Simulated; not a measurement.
## KF (Fm-3m): H_i (bond centre, by F), q = 0

Wanted: the geometry of H_i (bond centre, by F) at charge 0 in KF (Fm-3m), and the states that it brings. We take a cell of 54 host atoms with 1 H put in.

Program: an electronic-structure code. Level of theory: plane-wave PAW DFT, PBEsol; relaxation and single points of a defect supercell. Results are calculated unless marked as measured.

### Step 1. Set-up

The cell holds 55 atoms: 27 K, 27 F and 1 H. Cell: a = 11.262 Å, b = 11.262 Å, c = 11.262 Å, α = 60.0°, β = 60.0°, γ = 60.0°. It derives from KF (space group Fm-3m). Nearest the centre at fractional (0.417, 0.583, 0.583): H55 at 0.00 Å, F28 at 1.33 Å, K35 at 1.33 Å, K29 at 2.97 Å, K33 at 2.97 Å, K47 at 2.97 Å, K51 at 2.97 Å, F16 at 2.97 Å.

Screening for the image-charge correction: ε∞ = 2.02, ε0 = 6.21, from a response run on this crystal (DFPT, PBEsol) at that run's own cell.

The cell's shortest repeat is 11.3 Å.

Spin is on, and the cell's moment is fixed at 1 μB.

### Step 2. Geometry, PBEsol

Each atom starts 0.05 Å or so off its site in a random direction: a symmetric start keeps its symmetry, and would miss off-centre moves and Jahn–Teller distortions. Forces are taken at one point at (¼, ¼, ¼). The electron count is odd, so at least one spin is unpaired; this run locks the moment at 1 μB.

File q0_M1.relax/input.yaml:

```yaml
crystal:
  lattice:
    - [0.0, 7.9632402, 7.9632402]
    - [7.9632402, 0.0, 7.9632402]
    - [7.9632402, 7.9632402, 0.0]
  atoms:
    - { symbol: K, position: [0.0, 0.0, 0.0] }
    - { symbol: F, position: [0.16666667, 0.16666667, 0.16666667] }
    - { symbol: K, position: [0.0, 0.0, 0.33333333] }
    - { symbol: F, position: [0.16666667, 0.16666667, 0.5] }
    - { symbol: K, position: [0.0, 0.0, 0.66666667] }
    - { symbol: F, position: [0.16666667, 0.16666667, 0.83333333] }
    - { symbol: K, position: [0.0, 0.33333333, 0.0] }
    - { symbol: F, position: [0.16666667, 0.5, 0.16666667] }
    - { symbol: K, position: [0.0, 0.33333333, 0.33333333] }
    - { symbol: F, position: [0.16666667, 0.5, 0.5] }
    - { symbol: K, position: [0.0, 0.33333333, 0.66666667] }
    - { symbol: F, position: [0.16666667, 0.5, 0.83333333] }
    - { symbol: K, position: [0.0, 0.66666667, 0.0] }
    - { symbol: F, position: [0.16666667, 0.83333333, 0.16666667] }
    - { symbol: K, position: [0.0, 0.66666667, 0.33333333] }
    - { symbol: F, position: [0.16666667, 0.83333333, 0.5] }
    - { symbol: K, position: [0.0, 0.66666667, 0.66666667] }
    - { symbol: F, position: [0.16666667, 0.83333333, 0.83333333] }
    - { symbol: K, position: [0.33333333, 0.0, 0.0] }
    - { symbol: F, position: [0.5, 0.16666667, 0.16666667] }
    - { symbol: K, position: [0.33333333, 0.0, 0.33333333] }
    - { symbol: F, position: [0.5, 0.16666667, 0.5] }
    - { symbol: K, position: [0.33333333, 0.0, 0.66666667] }
    - { symbol: F, position: [0.5, 0.16666667, 0.83333333] }
    - { symbol: K, position: [0.33333333, 0.33333333, 0.0] }
    - { symbol: F, position: [0.5, 0.5, 0.16666667] }
    - { symbol: K, position: [0.33333333, 0.33333333, 0.33333333] }
    - { symbol: F, position: [0.5, 0.5, 0.5] }
    - { symbol: K, position: [0.33333333, 0.33333333, 0.66666667] }
    - { symbol: F, position: [0.5, 0.5, 0.83333333] }
    - { symbol: K, position: [0.33333333, 0.66666667, 0.0] }
    - { symbol: F, position: [0.5, 0.83333333, 0.16666667] }
    - { symbol: K, position: [0.33333333, 0.66666667, 0.33333333] }
    - { symbol: F, position: [0.5, 0.83333333, 0.5] }
    - { symbol: K, position: [0.33333333, 0.66666667, 0.66666667] }
    - { symbol: F, position: [0.5, 0.83333333, 0.83333333] }
    - { symbol: K, position: [0.66666667, 0.0, 0.0] }
    - { symbol: F, position: [0.83333333, 0.16666667, 0.16666667] }
    - { symbol: K, position: [0.66666667, 0.0, 0.33333333] }
    - { symbol: F, position: [0.83333333, 0.16666667, 0.5] }
    - { symbol: K, position: [0.66666667, 0.0, 0.66666667] }
    - { symbol: F, position: [0.83333333, 0.16666667, 0.83333333] }
    - { symbol: K, position: [0.66666667, 0.33333333, 0.0] }
    - { symbol: F, position: [0.83333333, 0.5, 0.16666667] }
    - { symbol: K, position: [0.66666667, 0.33333333, 0.33333333] }
    - { symbol: F, position: [0.83333333, 0.5, 0.5] }
    - { symbol: K, position: [0.66666667, 0.33333333, 0.66666667] }
    - { symbol: F, position: [0.83333333, 0.5, 0.83333333] }
    - { symbol: K, position: [0.66666667, 0.66666667, 0.0] }
    - { symbol: F, position: [0.83333333, 0.83333333, 0.16666667] }
    - { symbol: K, position: [0.66666667, 0.66666667, 0.33333333] }
    - { symbol: F, position: [0.83333333, 0.83333333, 0.5] }
    - { symbol: K, position: [0.66666667, 0.66666667, 0.66666667] }
    - { symbol: F, position: [0.83333333, 0.83333333, 0.83333333] }
    - { symbol: H, position: [0.416667, 0.583333, 0.583333] }
  host:
    repeats: [3, 3, 3]
    atoms:
      - { symbol: K, position: [0.0, 0.0, 0.0] }
      - { symbol: F, position: [0.5, 0.5, 0.5] }
basis:
  ecutwfc: 420
  xc_grid: 2
hamiltonian:
  xc: pbesol
  pseudopotentials: { kind: paw, paw: { folder: soft_1 }, xc_functional: pbe }
kpoints:
  mp_grid: { grid: [1, 1, 1], shift: [0.25, 0.25, 0.25] }
magnetization:
  spin_polarized: true
  initial_magnetization: 1
  spin_locking: { lock_magnetization: hard }
scf:
  occupations: { method: fixed }
  max_iter: 60
output:
  forces: true
  charged_corrections:
    epsilon: 2.02
    static_epsilon: 6.21
    defect_position: [0.416667, 0.583333, 0.583333]
relax:
  f_tol: 0.02
  max_steps: 80
  random_displacement: { amplitude: 0.05, seed: 2665 }
checkpoint:
  write: "../q0_M1.relax.run"
  compress: false
  write_wavefunctions: true
  write_every: 100000
```

The run is started by

```sh
$ dft run input.yaml --threads 4 --pin off --max-ram 7536MiB --backend cpu --events-out ev --progress --plain --runs-dir out
```

Numbers of over 12 decimals in the logs are rounded to 6 here.

The log of the run:

```text
[... repeated set-up lines and file paths are left out, and long positions are rounded to six places ...]
Engine: dft, x86_64-unknown-linux-gnu
Pseudopotentials: kind: paw
Pseudopotential: K, paw, valence charge 9, recommended cutoff 420 eV (normal), soft_1/K.paw
Pseudopotential: F, paw, valence charge 7, recommended cutoff 420 eV (normal), soft_1/F.paw
Pseudopotential: H, paw, valence charge 1, recommended cutoff 420 eV (normal), soft_1/H.paw
Functional definition: PBEsol
  exchange = pbesol_x
  correlation = pbesol_c
Crystal: 55 atoms, lattice volume = 1009.949 Å³
Basis set: ecut = 420 eV, 19795 PW (Γ), exchange–correlation on 160×160×160 points (8 copies of the dense FFT grid, shifted against one another)
Bands: 272, of which v1, the nominal top of the filled ones, is band 217 counted from 1 (216 counted from 0)
Symmetry: 1 space group operations
k-points: 1
Non-local potential: K, projectors of the file, l = 0: 3, l = 1: 2, l = 2: 2
Non-local potential: F, projectors of the file, l = 0: 2, l = 1: 2, l = 2: 1
Non-local potential: H, projectors of the file, l = 0: 2, l = 1: 1
PAW form: soft (Blöchl's): semilocal exchange-correlation on the pseudo side does not see the compensation charge
PAW frozen core: K, regenerated for the run's functional, and the local potential with it (the file was generated under x = pbe(κ = 0.804, μ = 0.219515), c = pbe(β = 0.066725))
PAW frozen core: F, regenerated for the run's functional, and the local potential with it (the file was generated under x = pbe(κ = 0.804, μ = 0.219515), c = pbe(β = 0.066725))
PAW one-centre angular grid: K, 110 points (default); XC on 64 Gauss nodes
PAW one-centre angular grid: F, 110 points (default); XC on 64 Gauss nodes
PAW one-centre angular grid: H, 110 points (default); XC on 64 Gauss nodes
Initial density: superposition of atomic densities (chi_scale 0.1, normalization cell, long waves kept (reshape's long-wave potential 0.06 eV rms))
Starting moments: Σ|m| = 1 μB on 55 of 55 sites
Initial wavefunctions: pseudopotential atomic-orbital guess
Functional: x = pbesol(κ = 0.804, μ = 0.123457), c = pbesol(β = 0.046)
SCF iter   1: F=—  HF=-62717.406207 eV  |F-HF|=—  |Δ(HF+E_count)|=         —  Δρ=1.07e-1 (↑1.07e-1 ↓1.07e-1)  dr2=4.01e2  dr2_m=8.11e-3  M=1.000 μB ∫|m|=1.001 μB  β_m=0.30  ethr=3.10e-3  ⟨swp⟩=6.0  Hψ=1748  notcnv=0  defer=108
preconditioner: auto → Resta (q_TF=auto, 2.369 Å⁻¹)  ε∞=3.2  [insulator: Δε(μ)=0.951 eV  Ē_g=15.226 eV  n_scr=258 (ndim 8)  ℏωp=22.7 eV  f_vac=0.000  ε∞_Penn≈3.2]
spin=Collinear: Resta preconditioning applied to the charge; magnetization (m = ρ↑ − ρ↓) channel mixes plain (no charge-response kernel on spin).
SCF iter   2: F=—  HF=-62631.443193 eV  |F-HF|=—  |Δ(HF+E_count)|=    8.60e1  Δρ=2.06e-2 (↑2.06e-2 ↓2.00e-2)  dr2=2.27e1  dr2_m=1.62e-1  M=1.000 μB ∫|m|=1.011 μB  β_m=0.32  ethr=3.10e-3  ⟨swp⟩=4.0  Hψ=1216  notcnv=0  defer=106
SCF iter   3: F=—  HF=-62626.508315 eV  |F-HF|=—  |Δ(HF+E_count)|=    4.93e0  Δρ=1.26e-2 (↑1.26e-2 ↓1.26e-2)  dr2=8.00e0  dr2_m=6.81e-2  M=1.000 μB ∫|m|=1.012 μB  β_m=0.59  ethr=3.10e-3  ⟨swp⟩=3.0  Hψ=1028  notcnv=0  defer=99
SCF iter   4: F=—  HF=-62624.825005 eV  |F-HF|=—  |Δ(HF+E_count)|=    1.68e0  Δρ=5.84e-3 (↑5.84e-3 ↓4.86e-3)  dr2=7.51e-1  dr2_m=2.04e-2  M=1.000 μB ∫|m|=1.030 μB  β_m=0.62  ethr=1.85e-3  ⟨swp⟩=2.5  Hψ=957  notcnv=0  defer=107
SCF iter   5: F=—  HF=-62624.886108 eV  |F-HF|=—  |Δ(HF+E_count)|=   6.11e-2  Δρ=2.33e-3 (↑2.31e-3 ↓2.33e-3)  dr2=1.55e-1  dr2_m=1.36e-4  M=1.000 μB ∫|m|=1.031 μB  β_m=0.65  ethr=1.73e-4  ⟨swp⟩=3.5  Hψ=1050  notcnv=0  defer=107
SCF iter   6: F=—  HF=-62624.953266 eV  |F-HF|=—  |Δ(HF+E_count)|=   6.72e-2  Δρ=4.74e-4 (↑4.74e-4 ↓4.37e-4)  dr2=1.07e-2  dr2_m=6.29e-5  M=1.000 μB ∫|m|=1.033 μB  β_m=0.82  ethr=3.58e-5  ⟨swp⟩=2.5  Hψ=964  notcnv=0  defer=107
SCF iter   7: F=—  HF=-62624.973124 eV  |F-HF|=—  |Δ(HF+E_count)|=   1.99e-2  Δρ=2.45e-4 (↑2.45e-4 ↓2.36e-4)  dr2=1.90e-3  dr2_m=9.01e-6  M=1.000 μB ∫|m|=1.033 μB  β_m=0.73  ethr=2.46e-6  ⟨swp⟩=3.5  Hψ=889  notcnv=0  defer=107
SCF iter   8: F=—  HF=-62624.974958 eV  |F-HF|=—  |Δ(HF+E_count)|=   1.83e-3  Δρ=1.08e-4 (↑1.08e-4 ↓1.05e-4)  dr2=4.12e-4  dr2_m=4.27e-7  M=1.000 μB ∫|m|=1.033 μB  β_m=0.67  ethr=4.38e-7  ⟨swp⟩=2.0  Hψ=921  notcnv=0  defer=107
SCF iter   9: F=—  HF=-62624.975167 eV  |F-HF|=—  |Δ(HF+E_count)|=   2.09e-4  Δρ=2.84e-5 (↑2.84e-5 ↓2.69e-5)  dr2=2.64e-5  dr2_m=4.37e-7  M=1.000 μB ∫|m|=1.032 μB  β_m=0.83  ethr=9.52e-8  ⟨swp⟩=2.0  Hψ=827  notcnv=0  defer=107
SCF iter  10: F=-62624.975209 eV  HF=-62624.975209 eV  |F-HF|=3.85e-8  |Δ(HF+E_count)|=   4.21e-5  Δρ=8.37e-6 (↑8.37e-6 ↓7.20e-6)  dr2=1.59e-6  dr2_m=5.58e-8  M=1.000 μB ∫|m|=1.032 μB  ethr=2.31e-9  ⟨swp⟩=4.0  Hψ=1549  notcnv=0
SCF 1 converged in 10 iterations: F = -62624.975209 eV  dr2 = 1.59e-6
  greatest PAW one-centre occupation: 0.989 electrons in one spin orbital (limit 2), on the K atom at site 34 (counted from 0), in its partial waves of l = 0
relax step   1: F+E_penalty+E_count = -62624.97520868 eV  Δ(F+E_penalty+E_count) = +0.000e0 eV  max|allowed force component| = 9.852e0 eV/Å  Δτ_max = 0.0000 Å  (10 SCF iters, dr2 threshold 1.00e-5 eV, accepted)
[... the SCF cycles and remarks between the steps are left out from here to the last step ...]
relax step   2: F+E_penalty+E_count = -62626.73561218 eV  Δ(F+E_penalty+E_count) = -1.760e0 eV  max|allowed force component| = 5.496e0 eV/Å  Δτ_max = 0.1905 Å  (7 SCF iters, dr2 threshold 1.00e-4 eV, accepted)
relax step   3: F+E_penalty+E_count = -62628.13497595 eV  Δ(F+E_penalty+E_count) = -1.399e0 eV  max|allowed force component| = 1.742e0 eV/Å  Δτ_max = 0.1948 Å  (6 SCF iters, dr2 threshold 1.00e-4 eV, accepted)
relax step   4: F+E_penalty+E_count = -62628.59950885 eV  Δ(F+E_penalty+E_count) = -4.645e-1 eV  max|allowed force component| = 4.403e-1 eV/Å  Δτ_max = 0.1949 Å  (6 SCF iters, dr2 threshold 1.00e-4 eV, accepted)
relax step   5: F+E_penalty+E_count = -62628.67750325 eV  Δ(F+E_penalty+E_count) = -7.799e-2 eV  max|allowed force component| = 1.675e-1 eV/Å  Δτ_max = 0.1352 Å  (7 SCF iters, dr2 threshold 1.24e-5 eV, accepted)
relax step   6: F+E_penalty+E_count = -62628.71686869 eV  Δ(F+E_penalty+E_count) = -3.937e-2 eV  max|allowed force component| = 9.116e-2 eV/Å  Δτ_max = 0.2000 Å  (8 SCF iters, dr2 threshold 1.79e-6 eV, accepted)
relax step   7: F+E_penalty+E_count = -62628.74484579 eV  Δ(F+E_penalty+E_count) = -2.798e-2 eV  max|allowed force component| = 9.439e-2 eV/Å  Δτ_max = 0.2000 Å  (8 SCF iters, dr2 threshold 1.20e-6 eV, accepted)
relax step   8: F+E_penalty+E_count = -62628.75684050 eV  Δ(F+E_penalty+E_count) = -1.199e-2 eV  max|allowed force component| = 1.235e-1 eV/Å  Δτ_max = 0.1221 Å  (7 SCF iters, dr2 threshold 2.64e-6 eV, accepted)
relax step   9: F+E_penalty+E_count = -62628.79814766 eV  Δ(F+E_penalty+E_count) = -4.131e-2 eV  max|allowed force component| = 8.542e-2 eV/Å  Δτ_max = 0.2000 Å  (7 SCF iters, dr2 threshold 1.52e-5 eV, accepted)
relax step  10: F+E_penalty+E_count = -62628.83686924 eV  Δ(F+E_penalty+E_count) = -3.872e-2 eV  max|allowed force component| = 7.794e-2 eV/Å  Δτ_max = 0.1963 Å  (7 SCF iters, dr2 threshold 3.49e-6 eV, accepted)
relax step  11: F+E_penalty+E_count = -62628.86480618 eV  Δ(F+E_penalty+E_count) = -2.794e-2 eV  max|allowed force component| = 5.216e-2 eV/Å  Δτ_max = 0.1950 Å  (8 SCF iters, dr2 threshold 2.91e-6 eV, accepted)
relax step  12: F+E_penalty+E_count = -62628.88456946 eV  Δ(F+E_penalty+E_count) = -1.976e-2 eV  max|allowed force component| = 5.473e-2 eV/Å  Δτ_max = 0.2000 Å  (8 SCF iters, dr2 threshold 1.22e-6 eV, accepted)
relax step  13: F+E_penalty+E_count = -62628.90170171 eV  Δ(F+E_penalty+E_count) = -1.713e-2 eV  max|allowed force component| = 4.288e-2 eV/Å  Δτ_max = 0.2000 Å  (8 SCF iters, dr2 threshold 1.34e-6 eV, accepted)
relax step  14: F+E_penalty+E_count = -62628.91296039 eV  Δ(F+E_penalty+E_count) = -1.126e-2 eV  max|allowed force component| = 6.459e-2 eV/Å  Δτ_max = 0.1983 Å  (8 SCF iters, dr2 threshold 1.13e-6 eV, accepted)
relax step  15: F+E_penalty+E_count = -62628.91338369 eV  Δ(F+E_penalty+E_count) = -4.233e-4 eV  max|allowed force component| = 6.798e-2 eV/Å  Δτ_max = 0.1950 Å  (8 SCF iters, dr2 threshold 2.56e-6 eV, accepted)
relax step  16: F+E_penalty+E_count = -62628.91943322 eV  Δ(F+E_penalty+E_count) = -6.050e-3 eV  max|allowed force component| = 5.349e-3 eV/Å  Δτ_max = 0.0767 Å  (7 SCF iters, dr2 threshold 4.62e-6 eV, accepted)
iter 1 solved again at ethr=8.05e-11 eV; its pass at ethr=3.10e-3 eV (dr2=3.49e-7 eV) is discarded
SCF iter   1: F=—  HF=-62628.919433 eV  |F-HF|=—  |Δ(HF+E_count)|=         —  Δρ=4.04e-6 (↑3.00e-6 ↓4.04e-6)  dr2=3.48e-7  dr2_m=2.89e-8  M=1.000 μB ∫|m|=1.038 μB  β_m=0.30  ethr=8.05e-11  ⟨swp⟩=1.0  Hψ=1320  notcnv=0  defer=100
SCF iter   2: F=—  HF=-62628.919433 eV  |F-HF|=—  |Δ(HF+E_count)|=   3.55e-8  Δρ=2.15e-6 (↑2.04e-6 ↓2.15e-6)  dr2=1.32e-7  dr2_m=1.67e-8  M=1.000 μB ∫|m|=1.038 μB  β_m=0.47  ethr=8.04e-11  ⟨swp⟩=2.0  Hψ=774  notcnv=0  defer=100
iter 3 did not close the SCF: its close was put off for a magnetic moment that had not settled (scf_convergence_deferred on its scf_iter line)
SCF iter   3: F=-62628.919433 eV  HF=-62628.919433 eV  |F-HF|=2.14e-8  |Δ(HF+E_count)|=   8.81e-8  Δρ=1.08e-6 (↑1.07e-6 ↓1.08e-6)  dr2=4.08e-8  dr2_m=4.50e-9  M=1.000 μB ∫|m|=1.038 μB  β_m=0.64  ethr=2.31e-11  ⟨swp⟩=3.0  Hψ=1146  notcnv=0
SCF iter   4: F=-62628.919433 eV  HF=-62628.919433 eV  |F-HF|=6.18e-10  |Δ(HF+E_count)|=   3.32e-8  Δρ=1.51e-7 (↑1.18e-7 ↓1.51e-7)  dr2=3.98e-10  dr2_m=4.19e-11  M=1.000 μB ∫|m|=1.038 μB  ethr=9.41e-12  ⟨swp⟩=1.0  Hψ=1475  notcnv=0
SCF 17 converged in 4 iterations: F = -62628.919433 eV  dr2 = 3.98e-10
relax step  17: F+E_penalty+E_count = -62628.91943338 eV  Δ(F+E_penalty+E_count) = -1.627e-7 eV  max|allowed force component| = 5.265e-3 eV/Å  Δτ_max = 0.0000 Å  (4 SCF iters, accepted)
NSCF: frozen V_eff on 1 k-points
the band table was solved once a step of the walk had ended and its energy, with any forces and stress, was formed, with the checks that follow a solve (2333 applications of the Hamiltonian). They found nothing against the state; [...]
SCF converged after 4 iterations
Magnetization: 1.0000 μB (217.0000 up, 216.0000 down)
Absolute magnetization: 1.0382 μB (∫|ρ↑−ρ↓|, with the PAW one-centre terms)
Spin contamination: 0.0016 ħ² per cell (⟨S²⟩ above its minimum at these occupations)
Per-site moments (μB) at R_I (Å): [(1.5968952754683745e-5, 1.090399), (0.000166914, 1.079231), (1.1771250409672437e-5, 1.089993), [... 52 left out ...]
Free energy (F): -62628.919433 eV
Harris-Foulkes:  -62628.919433 eV  (|F-HF|=6.18e-10)
Internal energy: -62628.919433 eV  (E = F + TS)
E sigma→0 (E₀):  -62628.919433 eV
Fermi energy:    3.097262 (↑ 3.097262, ↓ 1.480016) eV
--- Per-component energies (eV) ---
  E_band       = -3319.629599
  E_kinetic    = 12249.629494
  E_local      = -29791.936071  (includes V_loc(G=0)·N_el)
  E_nonlocal   = 2724.790433
  E_hartree    = 10692.534355
  E_xc         = -5699.809511
  E_vxc        = -7129.019627  (∫ρ·V_xc dr)
  E_paw        = -25916.375889  (= ΣΔE_a)
  E_vpaw       = -2758.179303  (= ΣTr[D̂ρ^β])
  E_aug_tail   = 0.017918  (compensation charges beyond the density's cutoff)
  E_ewald      = -26891.829017
  E_core_change = 4.058855  (= ΣΔE_core)
  E_smearing   = -0.000000  (= −TS)
  E_closure    = -0.000000  (closes the sum)
  Σ components = -62628.919433   (vs F -62628.919433, Δ=0.00e0)
--- Forces (eV/Å), atoms counted from 1 ---
  atom   1  K      0.00000029     0.00011512    -0.00011346
  atom   2  F      0.00026475     0.00057014     0.00051413
  [... 9 atoms left out ...]
  atom  12  F      0.00168156    -0.00117261    -0.00111765
  [... 15 atoms left out ...]
  atom  28  F     -0.00230592    -0.00142899     0.00081701
  atom  29  K     -0.00091714    -0.00085248    -0.00151972
  atom  30  F      0.00199532     0.00149363     0.00129283
  [... 2 atoms left out ...]
  atom  33  K      0.00011830     0.00106437    -0.00051989
  atom  34  F      0.00023841     0.00006611    -0.00038399
  atom  35  K      0.00328696    -0.00052089     0.00030104
  [... 11 atoms left out ...]
  atom  47  K     -0.00101207     0.00224290     0.00070590
  [... 3 atoms left out ...]
  atom  51  K      0.00003137     0.00049538    -0.00111745
  [... 3 atoms left out ...]
  atom  55  H     -0.00371845    -0.00490170     0.00526562
  max |Σ_I F_I| component: 7.38e-6 eV/Å
--- Band table (eV) ---
  k-point 0 ↑: bands = ["-24.3929", "-24.3491", "-24.3311", "-24.3308", [... 264 left out ...] "12.0509", "12.0511", "12.2403", "12.2405"]
  k-point 0 ↓: bands = ["-24.3914", "-24.3483", "-24.3301", "-24.3299", [... 264 left out ...] "12.0561", "12.0562", "12.2672", "12.2675"]
--- Relaxed structure (17 steps of the walk, 17 accepted, 0 SCFs on fresh bases) ---
  F+E_penalty+E_count = -62628.91943338 eV   max|allowed force component| = 5.265e-3 eV/Å
  atoms:
    - { symbol: K, position: [-0.000363, 0.002373, -0.002488] }
    - { symbol: F, position: [0.165440, 0.168190, 0.165309] }
    [... 9 atoms left out ...]
    - { symbol: F, position: [0.162425, 0.503809, 0.831768] }
    [... 15 atoms left out ...]
    - { symbol: F, position: [0.501217, 0.504067, 0.492712] }
    - { symbol: K, position: [0.330019, 0.332801, 0.660326] }
    - { symbol: F, position: [0.501156, 0.503818, 0.831757] }
    [... 2 atoms left out ...]
    - { symbol: K, position: [0.333022, 0.669512, 0.329892] }
    - { symbol: F, position: [0.500246, 0.837358, 0.495986] }
    - { symbol: K, position: [0.330171, 0.678568, 0.660265] }
    [... 11 atoms left out ...]
    - { symbol: K, position: [0.675944, 0.332850, 0.660314] }
    [... 3 atoms left out ...]
    - { symbol: K, position: [0.666753, 0.669527, 0.329873] }
    [... 3 atoms left out ...]
    - { symbol: H, position: [0.415996, 0.418482, 0.748569] }
```

Elapsed: 7.3 min, on 4 threads of Intel Xeon Platinum 8259CL at 2.50GHz (Skylake/Cascade Lake), shared host; peak memory 3.1 GiB.

The steps of the relaxation:

```csv
step,energy less that of the first step (eV),largest force component (eV/Å)
1,0.0000,9.8524
2,-1.7604,5.4956
3,-3.1598,1.7419
4,-3.6243,0.4403
5,-3.7023,0.1675
6,-3.7417,0.0912
7,-3.7696,0.0944
8,-3.7816,0.1235
9,-3.8229,0.0854
10,-3.8617,0.0779
11,-3.8896,0.0522
12,-3.9094,0.0547
13,-3.9265,0.0429
14,-3.9378,0.0646
15,-3.9382,0.0680
16,-3.9442,0.0053
17,-3.9442,0.0053
```

The atoms that moved most (Å, from the sites as typed, ahead of the random displacement, the mean shift of all atoms taken out):

```csv
atom,dx,dy,dz,length
H55,0.007,1.312,-1.313,1.856
K35,0.048,-0.075,0.075,0.116
K29,-0.051,-0.076,-0.025,0.095
K47,-0.051,0.025,0.075,0.094
K25,0.055,0.031,-0.031,0.071
F28,-0.022,-0.047,0.047,0.070
F30,0.022,-0.002,0.045,0.050
F12,0.022,-0.045,0.002,0.050
```

The largest force component ends at 0.0053 eV/Å, within the tolerance of 0.02 eV/Å. The energy fell by 3.94 eV, counted from the randomly displaced start.

Neighbours of H55 at the end:

```csv
atom,distance (Å)
F24,2.330
F12,2.332
F30,2.333
F28,2.353
K25,2.380
K29,2.390
K47,2.390
K35,2.392
```

(Part 1 of 2 ends here.)

[Logs are printed without paths, hosts, clocks, repeated set-up lines and the standing remarks that a program may print on its own settings, such as how far it seeks lower states.]

[Hosts, paths, dates, database ids (printed as entryN), source tags and the programs' standing remarks are cut or masked in the printed files.]

[A defect's name tells the site on which it was built; relaxed atoms can leave that site.]

[For some hosts the program warned that the k-mesh of the response run may be too coarse for force constants and the static dielectric constant; such warnings are not shown here.]
